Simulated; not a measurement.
## Charge state 0 of V_B in BP (F-43m)

How does the lattice of BP (F-43m) respond to V_B at charge 0, and which states lie at the filling edge? The model is a cell of 54 host atoms with 1 B taken out.

Method: plane-wave PAW DFT, r2SCAN; relaxation and single points of a defect supercell.

## (1) The starting structure

The cell holds 53 atoms: 26 B and 27 P. Cell: a = 9.623 Å, b = 9.623 Å, c = 9.623 Å, α = 60.0°, β = 60.0°, γ = 60.0°. It derives from BP (space group F-43m). Nearest the centre at fractional (0.667, 0.333, 0.667): P40 at 1.96 Å, P22 at 1.96 Å, P24 at 1.96 Å, P28 at 1.96 Å, B43 at 3.21 Å, B35 at 3.21 Å, B25 at 3.21 Å, B11 at 3.21 Å.

Screening for the image-charge correction: ε∞ = 9.31, ε0 = 9.42, computed on the host (DFPT, PBEsol, on the r2SCAN cell), and a cell off the functional's own equilibrium shifts the ionic part.

The cell's shortest repeat is 9.6 Å.

The run is spin-polarised, with the moment locked to 3 μB.

## (2) Relaxation, r2SCAN

Random displacements of about 0.05 Å break the site symmetry at the start, so that the relaxation can reach a distorted minimum if there is one. Forces are taken on a 2×2×2 shifted mesh. The moment is locked at 3 μB to get this spin state; other moments, where tried, are runs of their own.

The input, q0_M3.relax/input.yaml:

```yaml
crystal:
  lattice:
    - [0.0, 6.8048027, 6.8048027]
    - [6.8048027, 0.0, 6.8048027]
    - [6.8048027, 6.8048027, 0.0]
  atoms:
    - { symbol: B, position: [0.0, 0.0, 0.0] }
    - { symbol: P, position: [0.25, 0.25, 0.25] }
    - { symbol: B, position: [0.0, 0.0, 0.33333333] }
    - { symbol: P, position: [0.25, 0.25, 0.58333333] }
    - { symbol: B, position: [0.0, 0.0, 0.66666667] }
    - { symbol: P, position: [0.25, 0.25, 0.91666667] }
    - { symbol: B, position: [0.0, 0.33333333, 0.0] }
    - { symbol: P, position: [0.25, 0.58333333, 0.25] }
    - { symbol: B, position: [0.0, 0.33333333, 0.33333333] }
    - { symbol: P, position: [0.25, 0.58333333, 0.58333333] }
    - { symbol: B, position: [0.0, 0.33333333, 0.66666667] }
    - { symbol: P, position: [0.25, 0.58333333, 0.91666667] }
    - { symbol: B, position: [0.0, 0.66666667, 0.0] }
    - { symbol: P, position: [0.25, 0.91666667, 0.25] }
    - { symbol: B, position: [0.0, 0.66666667, 0.33333333] }
    - { symbol: P, position: [0.25, 0.91666667, 0.58333333] }
    - { symbol: B, position: [0.0, 0.66666667, 0.66666667] }
    - { symbol: P, position: [0.25, 0.91666667, 0.91666667] }
    - { symbol: B, position: [0.33333333, 0.0, 0.0] }
    - { symbol: P, position: [0.58333333, 0.25, 0.25] }
    - { symbol: B, position: [0.33333333, 0.0, 0.33333333] }
    - { symbol: P, position: [0.58333333, 0.25, 0.58333333] }
    - { symbol: B, position: [0.33333333, 0.0, 0.66666667] }
    - { symbol: P, position: [0.58333333, 0.25, 0.91666667] }
    - { symbol: B, position: [0.33333333, 0.33333333, 0.0] }
    - { symbol: P, position: [0.58333333, 0.58333333, 0.25] }
    - { symbol: B, position: [0.33333333, 0.33333333, 0.33333333] }
    - { symbol: P, position: [0.58333333, 0.58333333, 0.58333333] }
    - { symbol: B, position: [0.33333333, 0.33333333, 0.66666667] }
    - { symbol: P, position: [0.58333333, 0.58333333, 0.91666667] }
    - { symbol: B, position: [0.33333333, 0.66666667, 0.0] }
    - { symbol: P, position: [0.58333333, 0.91666667, 0.25] }
    - { symbol: B, position: [0.33333333, 0.66666667, 0.33333333] }
    - { symbol: P, position: [0.58333333, 0.91666667, 0.58333333] }
    - { symbol: B, position: [0.33333333, 0.66666667, 0.66666667] }
    - { symbol: P, position: [0.58333333, 0.91666667, 0.91666667] }
    - { symbol: B, position: [0.66666667, 0.0, 0.0] }
    - { symbol: P, position: [0.91666667, 0.25, 0.25] }
    - { symbol: B, position: [0.66666667, 0.0, 0.33333333] }
    - { symbol: P, position: [0.91666667, 0.25, 0.58333333] }
    - { symbol: B, position: [0.66666667, 0.0, 0.66666667] }
    - { symbol: P, position: [0.91666667, 0.25, 0.91666667] }
    - { symbol: B, position: [0.66666667, 0.33333333, 0.0] }
    - { symbol: P, position: [0.91666667, 0.58333333, 0.25] }
    - { symbol: B, position: [0.66666667, 0.33333333, 0.33333333] }
    - { symbol: P, position: [0.91666667, 0.58333333, 0.58333333] }
    - { symbol: P, position: [0.91666667, 0.58333333, 0.91666667] }
    - { symbol: B, position: [0.66666667, 0.66666667, 0.0] }
    - { symbol: P, position: [0.91666667, 0.91666667, 0.25] }
    - { symbol: B, position: [0.66666667, 0.66666667, 0.33333333] }
    - { symbol: P, position: [0.91666667, 0.91666667, 0.58333333] }
    - { symbol: B, position: [0.66666667, 0.66666667, 0.66666667] }
    - { symbol: P, position: [0.91666667, 0.91666667, 0.91666667] }
  host:
    repeats: [3, 3, 3]
    atoms:
      - { symbol: B, position: [0.0, 0.0, 0.0] }
      - { symbol: P, position: [0.75, 0.75, 0.75] }
basis:
  ecutwfc: 500
  xc_grid: 2
hamiltonian:
  xc: r2scan
kpoints:
  mp_grid: { grid: [2, 2, 2], shift: [0.5, 0.5, 0.5] }
magnetization:
  spin_polarized: true
  initial_magnetization: 3
  spin_locking: { lock_magnetization: hard }
scf:
  occupations: { method: fixed }
  max_iter: 80
output:
  forces: true
  charged_corrections:
    epsilon: 9.31
    static_epsilon: 9.42
    defect_position: [0.666667, 0.333333, 0.666667]
relax:
  f_tol: 0.02
  max_steps: 80
  random_displacement: { amplitude: 0.05, seed: 2559 }
checkpoint:
  write: "../q0_M3.relax.run"
  compress: false
  write_wavefunctions: true
  write_every: 100000
```

Launch:

```console
> dft run input.yaml --threads 4 --pin off --max-ram 7536MiB --backend cpu --events-out ev --progress --plain --runs-dir out
```

Numbers of over 12 decimals in the logs are rounded to 6 here.

The log of the run:

```text
[... repeated set-up lines and file paths are left out, and long positions are rounded to six places ...]
Warning: This run holds its total moment fixed (magnetization.spin_locking.lock_magnetization: hard) and mixes its density by anderson or broyden (scf.mixing.algorithm, typed or taken by auto). [...]
Engine: dft, aarch64-unknown-linux-gnu
Pseudopotentials: kind: paw
Pseudopotential: B, paw, valence charge 3, recommended cutoff 500 eV (meta_gga), B.paw
Pseudopotential: P, paw, valence charge 5, recommended cutoff 500 eV (meta_gga), P.paw
Functional definition: r2SCAN
  parameter k0 = 0.174
  parameter k1 = 0.065
  parameter a1 = 4.9479
  exchange = r2scan_x(k0 = k0, k1 = k1, a1 = a1)
  correlation = r2scan_c
Crystal: 53 atoms, lattice volume = 630.197 Å³
Basis set: ecut = 500 eV, 16049 PW (Γ), exchange–correlation on 144×144×144 points (8 copies of the dense FFT grid, shifted against one another)
Bands: 161, of which v1, the nominal top of the filled ones, is band 107 counted from 1 (106 counted from 0)
Symmetry: 1 space group operations
k-points: 4 of 8 (time reversal used)
Non-local potential: B, projectors of the file, l = 0: 2, l = 1: 2, l = 2: 1
Non-local potential: P, projectors of the file, l = 0: 2, l = 1: 2, l = 2: 2
PAW form: soft (Blöchl's): semilocal exchange-correlation on the pseudo side does not see the compensation charge
PAW frozen core: B, regenerated for the run's functional (the file was generated under x = pbe(κ = 0.804, μ = 0.219515), c = pbe(β = 0.066725))
PAW frozen core: P, regenerated for the run's functional (the file was generated under x = pbe(κ = 0.804, μ = 0.219515), c = pbe(β = 0.066725))
PAW one-centre angular grid: B, 302 points (default); XC on 160 Gauss nodes
PAW one-centre angular grid: P, 302 points (default); XC on 160 Gauss nodes
Initial density: superposition of atomic densities (chi_scale 0.1, normalization cell)
Starting moments: Σ|m| = 3 μB on 53 of 53 sites
Initial wavefunctions: pseudopotential atomic-orbital guess
Functional: x = r2scan, c = r2scan; τ floored in thin density (d = 2e-4 eV/Å³)
SCF iter   1: F=—  HF=-24597.862486 eV  |F-HF|=—  |Δ(HF+E_count)|=         —  Δρ=4.32e-2 (↑4.19e-2 ↓4.32e-2)  dr2=4.77e1  dr2_τ=1.34e0  dr2_m=2.58e-1  M=3.000 μB ∫|m|=3.004 μB  β_m=1.20  ethr=3.10e-3  ⟨swp⟩=6.0  Hψ=4588  notcnv=0  defer=389
preconditioner: auto → Resta (q_TF=auto, 2.277 Å⁻¹)  ε∞=4.5  [insulator: Δε(μ)=0.464 eV  Ē_g=11.571 eV  n_scr=136 (ndim 8)  ℏωp=21.6 eV  f_vac=0.000  ε∞_Penn≈4.5]
spin=Collinear: Resta preconditioning applied to the charge; magnetization (m = ρ↑ − ρ↓) channel mixes plain (no charge-response kernel on spin).
SCF iter   2: F=—  HF=-24591.730668 eV  |F-HF|=—  |Δ(HF+E_count)|=    6.13e0  Δρ=2.91e-2 (↑2.89e-2 ↓2.91e-2)  dr2=2.13e1  dr2_τ=3.69e-2  dr2_m=4.64e-3  M=3.000 μB ∫|m|=3.098 μB  β_m=1.20  ethr=3.10e-3  ⟨swp⟩=2.5  Hψ=2185  notcnv=0  defer=405  κ⁻¹=1.0e0(r=1)
SCF iter   3: F=—  HF=-24588.283578 eV  |F-HF|=—  |Δ(HF+E_count)|=    3.45e0  Δρ=1.03e-2 (↑1.02e-2 ↓1.03e-2)  dr2=2.36e0  dr2_τ=9.30e-3  dr2_m=5.50e-3  M=3.000 μB ∫|m|=3.153 μB  β_m=1.20  ethr=3.10e-3  ⟨swp⟩=2.0  Hψ=2012  notcnv=0  defer=406  κ⁻¹=6.1e-2(r=2)
SCF iter   4: F=—  HF=-24588.277973 eV  |F-HF|=—  |Δ(HF+E_count)|=   5.60e-3  Δρ=5.16e-3 (↑5.10e-3 ↓5.16e-3)  dr2=6.82e-1  dr2_τ=1.73e-3  dr2_m=7.32e-4  M=3.000 μB ∫|m|=3.120 μB  β_m=1.20  ethr=1.11e-3  ⟨swp⟩=3.5  Hψ=1610  notcnv=0  defer=420  κ⁻¹=7.6e-3(r=3)
SCF iter   5: F=—  HF=-24588.250125 eV  |F-HF|=—  |Δ(HF+E_count)|=   2.78e-2  Δρ=1.10e-3 (↑1.10e-3 ↓1.05e-3)  dr2=1.57e-2  dr2_τ=4.10e-4  dr2_m=1.58e-3  M=3.000 μB ∫|m|=3.094 μB  β_m=1.20  ethr=3.20e-4  ⟨swp⟩=2.5  Hψ=1610  notcnv=0  defer=420  κ⁻¹=5.1e-4(r=4)
SCF iter   6: F=—  HF=-24588.260092 eV  |F-HF|=—  |Δ(HF+E_count)|=   9.97e-3  Δρ=7.08e-4 (↑7.08e-4 ↓7.04e-4)  dr2=7.25e-3  dr2_τ=2.50e-4  dr2_m=5.68e-5  M=3.000 μB ∫|m|=3.100 μB  β_m=1.20  ethr=7.37e-6  ⟨swp⟩=3.5  Hψ=1803  notcnv=0  defer=420  κ⁻¹=1.5e-4(r=5)
SCF iter   7: F=—  HF=-24588.261696 eV  |F-HF|=—  |Δ(HF+E_count)|=   1.60e-3  Δρ=3.99e-4 (↑3.96e-4 ↓3.99e-4)  dr2=1.93e-3  dr2_τ=6.14e-5  dr2_m=2.90e-5  M=3.000 μB ∫|m|=3.100 μB  β_m=1.20  ethr=3.40e-6  ⟨swp⟩=2.5  Hψ=2013  notcnv=0  defer=420  κ⁻¹=5.2e-5(r=6)
SCF iter   8: F=—  HF=-24588.263038 eV  |F-HF|=—  |Δ(HF+E_count)|=   1.34e-3  Δρ=1.17e-4 (↑1.09e-4 ↓1.17e-4)  dr2=2.05e-4  dr2_τ=2.35e-6  dr2_m=4.99e-6  M=3.000 μB ∫|m|=3.098 μB  β_m=1.20  ethr=9.08e-7  ⟨swp⟩=2.0  Hψ=1626  notcnv=0  defer=420  κ⁻¹=3.0e-6(r=7)
SCF iter   9: F=—  HF=-24588.263127 eV  |F-HF|=—  |Δ(HF+E_count)|=   8.88e-5  Δρ=3.90e-5 (↑3.90e-5 ↓3.88e-5)  dr2=2.81e-5  dr2_τ=3.47e-7  dr2_m=5.18e-7  M=3.000 μB ∫|m|=3.099 μB  β_m=1.20  ethr=9.61e-8  ⟨swp⟩=2.0  Hψ=1638  notcnv=0  defer=420  κ⁻¹=1.0e-6(r=8)
SCF iter  10: F=—  HF=-24588.263131 eV  |F-HF|=—  |Δ(HF+E_count)|=   4.27e-6  Δρ=1.18e-5 (↑1.15e-5 ↓1.18e-5)  dr2=1.91e-6  dr2_τ=1.23e-7  dr2_m=1.15e-7  M=3.000 μB ∫|m|=3.099 μB  β_m=1.20  ethr=4.69e-9  ⟨swp⟩=4.5  Hψ=3377  notcnv=0  κ⁻¹=2.2e-7(r=8)
SCF iter  11: F=-24588.263129 eV  HF=-24588.263130 eV  |F-HF|=1.15e-6  |Δ(HF+E_count)|=   1.26e-6  Δρ=7.45e-6 (↑6.92e-6 ↓7.45e-6)  dr2=8.40e-7  dr2_τ=5.56e-8  dr2_m=8.42e-9  M=3.000 μB ∫|m|=3.099 μB  ethr=8.99e-10  ⟨swp⟩=3.5  Hψ=2898  notcnv=0
SCF 1 converged in 11 iterations: F = -24588.263129 eV  dr2 = 8.40e-7
  greatest PAW one-centre occupation: 0.803 electrons in one spin orbital (limit 2), on the P atom at site 27 (counted from 0), in its partial waves of l = 0
relax step   1: F+E_penalty+E_count = -24588.26312881 eV  Δ(F+E_penalty+E_count) = +0.000e0 eV  max|allowed force component| = 1.483e0 eV/Å  Δτ_max = 0.0000 Å  (11 SCF iters, dr2 threshold 1.00e-5 eV, accepted)
[... the SCF cycles and remarks between the steps are left out from here to the last step ...]
relax step   2: F+E_penalty+E_count = -24589.24827719 eV  Δ(F+E_penalty+E_count) = -9.851e-1 eV  max|allowed force component| = 8.657e-1 eV/Å  Δτ_max = 0.0665 Å  (7 SCF iters, dr2 threshold 1.00e-4 eV, accepted)
relax step   3: F+E_penalty+E_count = -24589.51114966 eV  Δ(F+E_penalty+E_count) = -2.629e-1 eV  max|allowed force component| = 4.990e-2 eV/Å  Δτ_max = 0.0419 Å  (6 SCF iters, dr2 threshold 4.68e-5 eV, accepted)
relax step   4: F+E_penalty+E_count = -24589.51148294 eV  Δ(F+E_penalty+E_count) = -3.333e-4 eV  max|allowed force component| = 3.109e-2 eV/Å  Δτ_max = 0.0168 Å  (8 SCF iters, accepted)
relax step   5: F+E_penalty+E_count = -24589.51169985 eV  Δ(F+E_penalty+E_count) = -2.169e-4 eV  max|allowed force component| = 2.193e-2 eV/Å  Δτ_max = 0.0119 Å  (7 SCF iters, accepted)
SCF iter   1: F=—  HF=-24589.511947 eV  |F-HF|=—  |Δ(HF+E_count)|=         —  Δρ=5.84e-5 (↑5.28e-5 ↓5.84e-5)  dr2=4.48e-5  dr2_τ=8.40e-6  dr2_m=6.41e-6  M=3.000 μB ∫|m|=3.102 μB  β_m=1.20  ethr=2.23e-7  ⟨swp⟩=5.0  Hψ=2583  notcnv=0  defer=420
SCF iter   2: F=—  HF=-24589.511794 eV  |F-HF|=—  |Δ(HF+E_count)|=   1.53e-4  Δρ=3.38e-5 (↑3.24e-5 ↓3.38e-5)  dr2=2.08e-5  dr2_τ=7.86e-8  dr2_m=1.78e-7  M=3.000 μB ∫|m|=3.102 μB  β_m=1.20  ethr=2.10e-8  ⟨swp⟩=2.5  Hψ=2194  notcnv=0  defer=418  κ⁻¹=1.0e0(r=1)
SCF iter   3: F=—  HF=-24589.511794 eV  |F-HF|=—  |Δ(HF+E_count)|=   6.10e-8  Δρ=2.00e-5 (↑1.98e-5 ↓2.00e-5)  dr2=6.42e-6  dr2_τ=2.99e-8  dr2_m=1.81e-8  M=3.000 μB ∫|m|=3.102 μB  β_m=1.20  ethr=9.78e-9  ⟨swp⟩=2.0  Hψ=1548  notcnv=0  defer=418  κ⁻¹=1.7e-1(r=2)
SCF iter   4: F=—  HF=-24589.511795 eV  |F-HF|=—  |Δ(HF+E_count)|=   4.63e-7  Δρ=6.83e-6 (↑6.82e-6 ↓6.83e-6)  dr2=6.70e-7  dr2_τ=4.14e-9  dr2_m=1.91e-8  M=3.000 μB ∫|m|=3.102 μB  β_m=1.20  ethr=3.01e-9  ⟨swp⟩=2.1  Hψ=1592  notcnv=0  defer=418  κ⁻¹=1.3e-2(r=3)
SCF iter   5: F=—  HF=-24589.511795 eV  |F-HF|=—  |Δ(HF+E_count)|=   3.10e-7  Δρ=3.09e-6 (↑3.09e-6 ↓2.90e-6)  dr2=1.60e-7  dr2_τ=1.20e-9  dr2_m=1.98e-9  M=3.000 μB ∫|m|=3.102 μB  β_m=1.20  ethr=3.14e-10  ⟨swp⟩=2.6  Hψ=1703  notcnv=0  defer=418  κ⁻¹=4.8e-3(r=4)
SCF iter   6: F=-24589.511795 eV  HF=-24589.511795 eV  |F-HF|=6.97e-9  |Δ(HF+E_count)|=   4.77e-8  Δρ=1.12e-6 (↑1.10e-6 ↓1.12e-6)  dr2=2.52e-8  dr2_τ=1.89e-10  dr2_m=8.63e-10  M=3.000 μB ∫|m|=3.102 μB  ethr=4.69e-11  ⟨swp⟩=4.5  Hψ=3320  notcnv=0
SCF 6 converged in 6 iterations: F = -24589.511795 eV  dr2 = 2.52e-8
relax step   6: F+E_penalty+E_count = -24589.51179488 eV  Δ(F+E_penalty+E_count) = -9.504e-5 eV  max|allowed force component| = 1.702e-3 eV/Å  Δτ_max = 0.0041 Å  (6 SCF iters, accepted)
NSCF: frozen V_eff on 4 k-points
the band table was solved once a step of the walk had ended and its energy, with any forces and stress, was formed, with the checks that follow a solve (7742 applications of the Hamiltonian). They found nothing against the state; [...]
iter 1 solved again at ethr=1.19e-11 eV; its pass at ethr=3.10e-3 eV (dr2=2.53e-8 eV) is discarded
SCF iter   1: F=—  HF=-24589.511795 eV  |F-HF|=—  |Δ(HF+E_count)|=         —  Δρ=1.12e-6 (↑1.10e-6 ↓1.12e-6)  dr2=2.52e-8  dr2_τ=1.89e-10  dr2_m=8.61e-10  M=3.000 μB ∫|m|=3.102 μB  β_m=1.20  ethr=1.19e-11  ⟨swp⟩=1.0  Hψ=3600  notcnv=0
SCF iter   2: F=-24589.511795 eV  HF=-24589.511795 eV  |F-HF|=4.95e-9  |Δ(HF+E_count)|=   7.64e-9  Δρ=8.10e-7 (↑7.89e-7 ↓8.10e-7)  dr2=1.34e-8  dr2_τ=4.48e-11  dr2_m=9.24e-11  M=3.000 μB ∫|m|=3.102 μB  ethr=1.18e-11  ⟨swp⟩=3.5  Hψ=2886  notcnv=0
SCF 7 converged in 2 iterations: F = -24589.511795 eV  dr2 = 1.34e-8
NSCF: frozen V_eff on 4 k-points
the band table was solved once a step of the walk had ended and its energy, with any forces and stress, was formed, with the checks that follow a solve (4782 applications of the Hamiltonian). They found nothing against the state; [...]
SCF converged after 2 iterations
Stability not checked: this state was not tested for a lower state beside it, because the mixer in use, unlike msr1, does not test its closes by its own steps (another_mixer; see scf.mixing.algorithm and scf.lower_state_search)
Magnetization: 3.0000 μB (108.0000 up, 105.0000 down)
Absolute magnetization: 3.1038 μB (∫|ρ↑−ρ↓|, with the PAW one-centre terms)
Spin contamination: 0.0161 ħ² per cell (⟨S²⟩ above its minimum at these occupations)
Per-site moments (μB) at R_I (Å): [(0.000460389, 0.809829), (0.034813, 0.810065), (0.000374311, 0.809852), [... 50 left out ...]
Free energy (F): -24589.511795 eV
Harris-Foulkes:  -24589.511795 eV  (|F-HF|=4.95e-9)
Internal energy: -24589.511795 eV  (E = F + TS)
E sigma→0 (E₀):  -24589.511795 eV
Fermi energy:    9.226595 (↑ 9.380235, ↓ 8.553028) eV
--- Per-component energies (eV) ---
  E_band       = 481.648483
  E_kinetic    = 3223.758915
  E_local      = -1871.158063  (includes V_loc(G=0)·N_el)
  E_nonlocal   = 1182.179632
  E_hartree    = 486.079715
  E_xc         = -2424.049015
  E_vxc        = -2872.793497  (∫ρ·V_xc dr)
  E_paw        = -17627.234836  (= ΣΔE_a)
  E_vpaw       = -283.718749  (= ΣTr[D̂ρ^β])
  E_aug_tail   = -0.000025  (compensation charges beyond the density's cutoff)
  E_vtau       = 131.220850  (kinetic-family band-sum trace: ∫τ·v_τ [+ j·A + Jᵃ·Aᵃ] dr)
  E_ewald      = -7556.155886
  E_core_change = -2.932232  (= ΣΔE_core)
  E_smearing   = -0.000000  (= −TS)
  E_closure    = 0.000000  (closes the sum)
  Σ components = -24589.511795   (vs F -24589.511795, Δ=0.00e0)
--- Forces (eV/Å), atoms counted from 1 ---
  atom   1  B      0.00005769     0.00000215    -0.00016864
  atom   2  P     -0.00022230    -0.00134942    -0.00012231
  [... 8 atoms left out ...]
  atom  11  B     -0.00058543    -0.00073564    -0.00059200
  [... 10 atoms left out ...]
  atom  22  P      0.00083253     0.00075709     0.00113219
  [... 1 atom left out ...]
  atom  24  P     -0.00066430    -0.00042889     0.00071401
  atom  25  B     -0.00052749     0.00054121     0.00062132
  [... 2 atoms left out ...]
  atom  28  P     -0.00034589     0.00060164    -0.00049476
  [... 6 atoms left out ...]
  atom  35  B     -0.00059030     0.00056577     0.00017787
  [... 1 atom left out ...]
  atom  37  B      0.00045190    -0.00068799     0.00051543
  [... 2 atoms left out ...]
  atom  40  P      0.00077120    -0.00060864    -0.00043306
  [... 2 atoms left out ...]
  atom  43  B     -0.00055477    -0.00059436    -0.00069371
  [... 8 atoms left out ...]
  atom  52  B     -0.00061009    -0.00015120    -0.00079720
  [... 1 atom left out ...]
  max |Σ_I F_I| component: 1.13e-3 eV/Å
--- Band table (eV; the first three rows and the last of 8) ---
  k-point 0 ↑: bands = ["-7.0623", "-6.0414", "-5.4125", "-5.4125", [... 153 left out ...] "15.2860", "15.2884", "15.6441", "15.6441"]
  k-point 1 ↑: bands = ["-6.7230", "-6.3737", "-6.0280", "-5.7301", [... 153 left out ...] "15.3938", "15.4418", "15.6199", "15.6816"]
  [... further k-points left out ...]
--- Relaxed structure (6 steps of the walk, 6 accepted, 0 SCFs on fresh bases) ---
  F+E_penalty+E_count = -24589.51179488 eV   max|allowed force component| = 1.702e-3 eV/Å
  atoms:
    - { symbol: B, position: [0.000694, 0.000200, -0.000508] }
    - { symbol: P, position: [0.250739, 0.250012, 0.249536] }
    [... 8 atoms left out ...]
    - { symbol: B, position: [-3.335781905683399e-5, 0.333737, 0.666553] }
    [... 10 atoms left out ...]
    - { symbol: P, position: [0.582975, 0.248954, 0.581768] }
    [... 1 atom left out ...]
    - { symbol: P, position: [0.582298, 0.248284, 0.921193] }
    - { symbol: B, position: [0.334206, 0.333647, -0.001006] }
    [... 2 atoms left out ...]
    - { symbol: P, position: [0.582303, 0.588374, 0.581094] }
    [... 6 atoms left out ...]
    - { symbol: B, position: [0.334210, 0.666178, 0.666460] }
    [... 1 atom left out ...]
    - { symbol: B, position: [0.667662, 0.000192, -0.001004] }
    [... 2 atoms left out ...]
    - { symbol: P, position: [0.922398, 0.248281, 0.581094] }
    [... 2 atoms left out ...]
    - { symbol: B, position: [0.667754, 0.333740, -0.001235] }
    [... 8 atoms left out ...]
    - { symbol: B, position: [0.667753, 0.665951, 0.666550] }
    [... 1 atom left out ...]
```

Run time: 5.2 min. Hardware: 4 threads of Arm Neoverse V2, shared host; peak memory 3.2 GiB; 20 min of CPU time.

The steps of the relaxation:

| step | energy less that of the first step (eV) | largest force component (eV/Å) |
| --- | --- | --- |
| 1 | 0.0000 | 1.4826 |
| 2 | -0.9851 | 0.8657 |
| 3 | -1.2480 | 0.0499 |
| 4 | -1.2484 | 0.0311 |
| 5 | -1.2486 | 0.0219 |
| 6 | -1.2487 | 0.0017 |

The atoms that moved most (Å, from the sites as typed, ahead of the random displacement, the mean shift of all atoms taken out):

| atom | dx | dy | dz | length |
| --- | --- | --- | --- | --- |
| P40 | -0.024 | 0.022 | 0.022 | 0.039 |
| P24 | 0.022 | 0.022 | -0.024 | 0.039 |
| P28 | 0.022 | -0.024 | 0.022 | 0.039 |
| P22 | -0.015 | -0.015 | -0.015 | 0.026 |
| B29 | 0.003 | 0.004 | 0.004 | 0.006 |
| B45 | 0.004 | 0.004 | 0.003 | 0.006 |
| B41 | 0.004 | 0.003 | 0.004 | 0.006 |
| B43 | -0.003 | -0.003 | 0.005 | 0.006 |

The largest force component ends at 0.0017 eV/Å, within the tolerance of 0.02 eV/Å. The energy fell by 1.25 eV, counted from the randomly displaced start.

The atoms nearest to the centre after the run:

| atom | distance (Å) |
| --- | --- |
| P22 | 1.988 |
| P24 | 2.000 |
| P28 | 2.004 |
| P40 | 2.009 |
| B29 | 3.197 |
| B25 | 3.199 |
| B41 | 3.200 |
| B35 | 3.201 |
| B37 | 3.202 |
| B45 | 3.202 |
| B43 | 3.203 |
| B52 | 3.206 |
| B50 | 3.207 |
| B5 | 3.208 |
| B11 | 3.209 |
| B9 | 3.210 |

[end of part 1 of 2]

[Logs are printed without paths, hosts, clocks, repeated set-up lines and the standing remarks that a program may print on its own settings, such as how far it seeks lower states.]

[Hosts, paths, dates, database ids (printed as entryN), source tags and the programs' standing remarks are cut or masked in the printed files.]

[A defect's name tells the site on which it was built; relaxed atoms can leave that site.]

[For some hosts the program warned that the k-mesh of the response run may be too coarse for force constants and the static dielectric constant; such warnings are not shown here.]
